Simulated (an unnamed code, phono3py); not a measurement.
# CsBr (Pm-3m): lattice thermal conductivity, part 2 of 4

Aim: the lattice thermal conductivity of CsBr against temperature, and which phonons carry it.

unnamed code; DFT LDA, scalar-relativistic, plane waves, PAW.

So far. Step 2 (Probe on a coarse mesh): The start is under -1.7 GPa at this level and looks like an insulator or semiconductor on this mesh. Step 5 (Relaxing to small residual forces and stress): The residual pressure is 0.0096 GPa, small enough for phonons. The relaxed cell has a = 4.139 Å (conventional setting).

The database entry behind the starting cell differs from later determinations by our own check (0.1 to 0.3 % short, probably kX units), so it need not match the best structure at ambient conditions.

### Step 6. A first look at the harmonic spectrum

Third-order constants cost many supercell runs, so a linear-response run first checks that the crystal is harmonically stable.

Contents of input.yaml:

```yaml
crystal:
  lattice:
    - [4.1390197699, 0.0, 0.0]
    - [0.0, 4.1390197699, 0.0]
    - [0.0, 0.0, 4.1390197699]
  atoms:
    - { symbol: Cs, position: [0.0, 0.0, 0.0] }
    - { symbol: Br, position: [0.5, 0.5, 0.5] }
kpoints:
  mp_grid: { grid: [6, 6, 6] }
hamiltonian:
  xc: lda
scf:
  occupations: { method: fixed }
output:
  eigenvalues: true
phonons:
  method: dfpt
  dielectric: true
  rigid_motions: translations
  qmesh: [3, 3, 3]
  temperatures: { t_max: 1000, t_step: 50 }
  qpath:
    path:
      - [[0.0, 0.0, 0.0], [0.0, 0.5, 0.0], [0.5, 0.5, 0.0], [0.0, 0.0, 0.0], [0.5, 0.5, 0.5], [0.0, 0.5, 0.0]]
      - [[0.5, 0.5, 0.5], [0.5, 0.5, 0.0]]
    npoints: 10
```

The run is started by

```sh
$ dft run input.yaml --threads 8 --pin off --max-ram 16384MiB --backend cpu --events-out ev --progress --plain --runs-dir out
```

Numbers of over 12 decimals in the logs are rounded to 6 here.

Log:

```text
[...]
Crystal: 2 atoms, lattice volume = 70.908 Å³
Basis set: ecut = 420 eV, 1357 PW (Γ), exchange–correlation on 60×60×60 points (8 copies of the dense FFT grid, shifted against one another)
Bands: 12, of which v1, the nominal top of the filled ones, is band 8 counted from 1 (7 counted from 0)
Symmetry: 48 space group operations
k-points: 40 of 216 (irreducible under 8 space group operations, time reversal used)
[...]
SCF iter   1: F=—  HF=-8202.385115 eV  |F-HF|=—  |Δ(HF+E_count)|=         —  Δρ=3.88e-3  dr2=7.50e-3  ethr=1.77e-3  ⟨swp⟩=5.4  Hψ=2700  notcnv=0  defer=69
[...]
SCF iter   7: F=-8202.383395 eV  HF=-8202.383395 eV  |F-HF|=1.82e-11  |Δ(HF+E_count)|=  4.11e-10  Δρ=2.79e-7  dr2=3.75e-11  ethr=1.00e-12  ⟨swp⟩=9.9  Hψ=3605  notcnv=0
SCF 1 converged in 7 iterations: F = -8202.383395 eV  dr2 = 3.75e-11
[...]
DFPT response loops at Γ: preconditioner auto → none (the input reference at scf.mixing.eps_inf says where Resta's filter doesn't serve); β = 0.50; Broyden in place of MSR1
── the response to a field inside a basis, on 6×6×6 k-points: an SCF that follows is theirs, and a resumed run solves both again ──
Bands: 9, of which v1, the nominal top of the filled ones, is band 8 counted from 1 (7 counted from 0)
k-points: 10 of 216
[...]
Eigensolver: Dense (10 Hₖ)
SCF iter   1: F=—  HF=-8202.382875 eV  |F-HF|=—  |Δ(HF+E_count)|=         —  Δρ=4.18e-5  dr2=2.63e-7  ethr=1.00e-1
[...]
SCF iter   2: F=-8202.382875 eV  HF=-8202.382875 eV  |F-HF|=1.08e-7  |Δ(HF+E_count)|=   3.11e-7  Δρ=2.13e-5  dr2=5.99e-8  ethr=1.64e-9
SCF 1 converged in 2 iterations: F = -8202.382875 eV  dr2 = 5.99e-8
[...]
NSCF: frozen V_eff on 20 k-points
[...]
SCF converged after 7 iterations
Free energy (F): -8202.383395 eV
[...]
Internal energy: -8202.383395 eV  (E = F + TS)
E sigma→0 (E₀):  -8202.383395 eV
Fermi energy:    3.776673 eV
[...]
--- Band table (eV; the first three rows and the last of 40) ---
  k-point 0: bands = [... 4 lower, -2.3957, 3.7767, 3.7767, 3.7767, 8.3042, 8.3042, 8.3298, 13.1566]
  k-point 1: bands = [... 4 lower, -2.3551, 3.2495, 3.6975, 3.6975, 8.4997, 9.0165, 9.1036, 12.9521]
  k-point 2: bands = [... 4 lower, -2.2707, 2.4491, 3.5326, 3.5326, 9.0302, 10.5353, 10.7344, 12.4696]
  k-point 39: bands = [... 4 lower, -2.9384, 2.2412, 2.2412, 2.2412, 12.4745, 12.4745, 12.4745, 13.1984]
--- Phonons (Γ-DFPT): 2 representative perturbations + reference, on 40 of 216 k-points (Σ response iterations 5) ---
  k mesh reduced under 8 symmetry operations, with k and −k counted as one. Each operation leaves every solved perturbation unchanged. A smaller set is not considered because the run solves the response to a homogeneous field
  ASR residual: 2.906e-4 → 0.000e0 eV/Å²; symmetrization residual: 9.853e-8 eV/Å²
  ASR residual per site (eV/Å²): 1.05e-4 2.91e-4
  Γ frequencies (cm⁻¹): 0.00 0.00 0.00 81.72 81.72 81.72
  ε∞ (high-frequency dielectric tensor):
        3.381515    -0.000000     0.000000
       -0.000000     3.381515     0.000000
        0.000000     0.000000     3.381515
  ε⁰ (static dielectric tensor: ions relaxed, cell fixed):
        7.067428    -0.000000     0.000000
       -0.000000     7.067428    -0.000000
        0.000000    -0.000000     7.067428
  ε⁰ − ε∞ (ionic part):
        3.685913    -0.000000     0.000000
       -0.000000     3.685913    -0.000000
        0.000000    -0.000000     3.685913
  softest optical mode at Γ: 81.72 cm⁻¹; the repairs (sum rule, projections) moved no ω² at Γ by more than (1.00 cm⁻¹)²
  Born effective charges Z* (e; rows j = field, columns β = displacement):
    site 0:
         1.33041   -0.00000    0.00000
        -0.00000    1.33041    0.00000
         0.00000    0.00000    1.33041
    site 1:
        -1.33041    0.00000    0.00000
         0.00000   -1.33041    0.00000
         0.00000    0.00000   -1.33041
  Z* charge neutrality: 2.021e-3 e pre-enforcement
  solved inside a basis spanned on kpoints, on 6×6×6 k-points, its susceptibility summed on 10×10×10: ε∞ is read to err by 8.2e-3, Z* by 1.1e-2 e (field_mesh: kpoints solves on kpoints); Z* is corrected for what the basis lacks
  optical modes at Γ without the LO–TO term, one row a degenerate level:
      ω (cm⁻¹)  modes    IR ((D/Å)²/amu)
         81.72      3             2.4549
  optical modes at Γ + LO–TO along q̂ = [1.0000, 0.0000, 0.0000]:
      ω (cm⁻¹)  modes    IR ((D/Å)²/amu)
         81.72      2             1.6366
        118.14      1             0.8183
  optical modes at Γ + LO–TO along q̂ = [0.0000, 1.0000, 0.0000]:
      ω (cm⁻¹)  modes    IR ((D/Å)²/amu)
         81.72      2             1.6366
        118.14      1             0.8183
  optical modes at Γ + LO–TO along q̂ = [0.0000, 0.0000, 1.0000]:
      ω (cm⁻¹)  modes    IR ((D/Å)²/amu)
         81.72      2             1.6366
        118.14      1             0.8183
--- Phonons (arbitrary-q DFPT): 4 irreducible q on the 3×3×3 mesh ---
  q = [0.0000, 0.0000, 0.0000] (star 1, of the zone-centre solve; hermiticity 1.61e-7, symmetrization 1.96e-14): -0.00 0.00 0.00 81.72 81.72 81.72
  q = [0.0000, 0.0000, 0.3333] (star 6, 4 solved perturbations in 312 linear systems a pass and spin channel, the states on 96 of 216 k-point pairs; hermiticity 2.69e-6, symmetrization 2.12e-10): 38.28 38.28 64.97 74.06 74.06 107.89
[...]
q = [0.3333, 0.3333, 0.3333] (star 8, 2 solved perturbations on 126 of 216 k-point pairs; hermiticity 2.57e-6, symmetrization 2.87e-13): 55.08 55.08 58.82 85.55 85.55 85.95
  sum rule: each row above includes the acoustic sum rule's correction from the zone centre's row sums; it moved no ω² by more than (0.99 cm⁻¹)²
  mesh force constants: q→R imaginary residual 1.77e-16; ASR residual 2.906e-4 → 0.000e0 eV/Å²; symmetrization residual 2.220e-15 eV/Å²
  interpolated dispersion: 63 rows × 6 modes
  density of states and harmonic sums: on the 15×15×15 q-mesh, interpolated from the force constants of a 3×3×3 supercell (with the dipole–dipole term)
  largest difference from the sums on the solved wave vectors: F 3.35e-2 eV, S 4.30e-5 and C_V 9.49e-6 eV/K
  zero-point energy: 0.025129 eV/cell   skipped modes (ω ≤ 0): 3   left out of the sums: 1.48e-4 of the cell's modes: C_V's classical limit lies that fraction below 3 k_B per atom; for a crystal, a wire or a layer, F and S can be off by more, and a phonons.interpolated_qmesh denser along its periods is the remedy for the sampling
```

Wall time 31 s (8 threads of Intel Xeon at 2.70GHz, shared host); peak memory 0.69 GiB.

Numbers from this step:

```yaml
gamma_frequencies: 0, 0, 0, 81.72, 81.72, 81.72 cm⁻¹ (negative: imaginary)
lowest_frequency_on_the_path: 0 cm⁻¹
zero_point_energy: 0.02513 eV/cell
point_group: m-3m
highest_frequency: 118.1 cm⁻¹
debye_temperature_from_the_second_moment: 131 K
```

LO-TO term included. The phonon branches at the labelled points (cm⁻¹):

| point | branch 1 | branch 2 | branch 3 | branch 4 | branch 5 | branch 6 |
| --- | --- | --- | --- | --- | --- | --- |
| Γ | 0 | 0 | 0 | 82 | 82 | 118 |
| halfway | 30 | 30 | 51 | 77 | 77 | 112 |
| X | 47 | 47 | 70 | 70 | 81 | 99 |
| halfway | 45 | 52 | 62 | 67 | 86 | 94 |
| M | 43 | 49 | 49 | 64 | 93 | 93 |
| halfway | 36 | 37 | 65 | 73 | 88 | 96 |
| Γ | 0 | 0 | 0 | 82 | 82 | 118 |
| halfway | 46 | 46 | 65 | 84 | 84 | 86 |
| R | 63 | 63 | 63 | 88 | 88 | 88 |
| halfway | 51 | 55 | 58 | 78 | 84 | 91 |
| X | 47 | 47 | 70 | 70 | 81 | 99 |
| jump to R | 63 | 63 | 63 | 88 | 88 | 88 |
| halfway | 54 | 56 | 56 | 77 | 91 | 91 |
| M | 43 | 49 | 49 | 64 | 93 | 93 |

The phonon branches as a text plot (rows in cm⁻¹):

```
    116 |***                    ****
    111 |   **                 *    *
    106 |     *
    101 |      ***            *      **                 **
     96 |         **         *                        **
     91 |           *********          *         *****     ******
     86 |          *         ***        *************     **
     81 |***   ****             ********           * *****  *
     76 |   **                **                    **       *
     71 |     ****         ***                        ****    *
     66 |     *   *********  *          *             **       **
     62 |    *                         * ** *******  *    **
     57 |           **   *    *            **     ***       **
     52 |   *     *******            **  **        ****      ****
     47 |      *****    ***    *        *             ****    **
     42 |     *     *********                                   *
     37 |    *               *      *  *
     32 |  **                 * *    **
     27 |                      *
     22 | *                    *    *
     17 |  *                    ** *
     12 |**                        *
      7 |*                       *
      2 |                         *
         Γ      X      M          Γ            R        X|R     M
```

The phonon density of states has structure finer than the step of the table below, so its rows give means over 5 cm⁻¹, whole bins alone (the curve runs from 0.5 to 118 cm⁻¹). Peaks (cm⁻¹: height): 44.5: 0.131, 58.5: 0.111, 67.5: 0.107, 92.5: 0.166.

Tetrahedra on 15 15 15, mean over bins of 1 cm⁻¹. Phonon density of states against wavenumber; means over each step:

| wavenumber (cm⁻¹) | phonon density of states (1/cm⁻¹/cell) |
| --- | --- |
| 5 | 2.1e-4 |
| 10 | 0.00135 |
| 15 | 0.00337 |
| 20 | 0.00668 |
| 25 | 0.0114 |
| 30 | 0.0185 |
| 35 | 0.0302 |
| 40 | 0.0530 |
| 45 | 0.121 |
| 50 | 0.107 |
| 55 | 0.0716 |
| 60 | 0.0841 |
| 65 | 0.0800 |
| 70 | 0.0817 |
| 75 | 0.0746 |
| 80 | 0.0947 |
| 85 | 0.107 |
| 90 | 0.138 |
| 95 | 0.0615 |
| 100 | 0.0255 |
| 105 | 0.0144 |
| 110 | 0.00948 |
| 115 | 0.00474 |

Lowest modes at the softest wavevector of the mesh; phase exp(i q.(R + tau)). Modes at q = (0.000, 0.333, 0.000), with each element's share of the kinetic energy:

| mode | frequency (cm⁻¹) | Cs % | Br % |
| --- | --- | --- | --- |
| 1 | 38.3 | 80 | 20 |
| 2 | 38.3 | 80 | 20 |
| 3 | 65.0 | 72 | 28 |
| 4 | 74.1 | 20 | 80 |
| 5 | 74.1 | 20 | 80 |
| 6 | 107.9 | 28 | 72 |

Displacements in mode 1 (38.3 cm⁻¹), the largest set to 1, in the home cell (x, y, z of the real part, then of the imaginary part):
```
Cs1 -0.01  0.00  0.98  0.00  0.00 -0.21
Br2  0.00  0.00  0.43 -0.01  0.00  0.48
```

Displacements in mode 6 (107.9 cm⁻¹), the largest set to 1, in the home cell (x, y, z of the real part, then of the imaginary part):
```
Cs1  0.00 -0.28  0.00  0.00  0.39  0.00
Br2  0.00  0.99  0.00  0.00  0.11  0.00
```

Born charge (rows field, columns displacement) (e), principal values of the symmetric part by kind of site:

| atom | atoms with these values | low | middle | high | mean |
| --- | --- | --- | --- | --- | --- |
| Cs1 | 1 | 1.33 | 1.33 | 1.33 | 1.33 |
| Br2 | 1 | -1.33 | -1.33 | -1.33 | -1.33 |

In full for Br2:

```
-1.33  0.00  0.00
 0.00 -1.33  0.00
 0.00  0.00 -1.33
```

ε∞:

```
3.38 0.00 0.00
0.00 3.38 0.00
0.00 0.00 3.38
```

Transverse modes. Infrared lines, with heights relative to the strongest:

| position (cm⁻¹) | label | IR intensity ((D/A)^2/amu), degenerate modes summed, relative |
| --- | --- | --- |
| 82 | T1u | 100 |

Harmonic. Thermo, by row:

| T (K) | F_vib (meV/atom) | S (J/mol-atom/K) | C_V (J/mol-atom/K) |
| --- | --- | --- | --- |
| 0 | 12.56 | 0 | 0 |
| 50 | 10.03 | 13.49 | 18.21 |
| 100 | -1.02 | 28.02 | 22.93 |
| 150 | -18.17 | 37.57 | 24.01 |
| 200 | -39.52 | 44.54 | 24.41 |
| 250 | -64.07 | 50.01 | 24.6 |
| 300 | -91.19 | 54.51 | 24.7 |
| 350 | -120.5 | 58.32 | 24.77 |
| 400 | -151.5 | 61.63 | 24.81 |
| 450 | -184.2 | 64.55 | 24.83 |
| 500 | -218.4 | 67.17 | 24.85 |
| 550 | -253.8 | 69.54 | 24.87 |
| 600 | -290.4 | 71.7 | 24.88 |
| 650 | -328.1 | 73.69 | 24.89 |
| 700 | -366.8 | 75.54 | 24.9 |
| 750 | -406.4 | 77.26 | 24.9 |
| 800 | -446.8 | 78.86 | 24.91 |
| 850 | -488.1 | 80.38 | 24.91 |
| 900 | -530.1 | 81.8 | 24.91 |
| 950 | -572.9 | 83.15 | 24.92 |
| 1000 | -616.3 | 84.42 | 24.92 |

No mode is imaginary beyond numerical noise at the solved wavevectors.

(Continued in part 3 of 4.)

[Logs are printed without paths, hosts, clocks, repeated set-up lines and the standing remarks that a program may print on its own settings, such as how far it seeks lower states.]

[Hosts, paths, dates, database ids (printed as entryN), source tags and the programs' standing remarks are cut or masked in the printed files.]

[A step with changed settings may run another functional than the one named; its input shows which.]
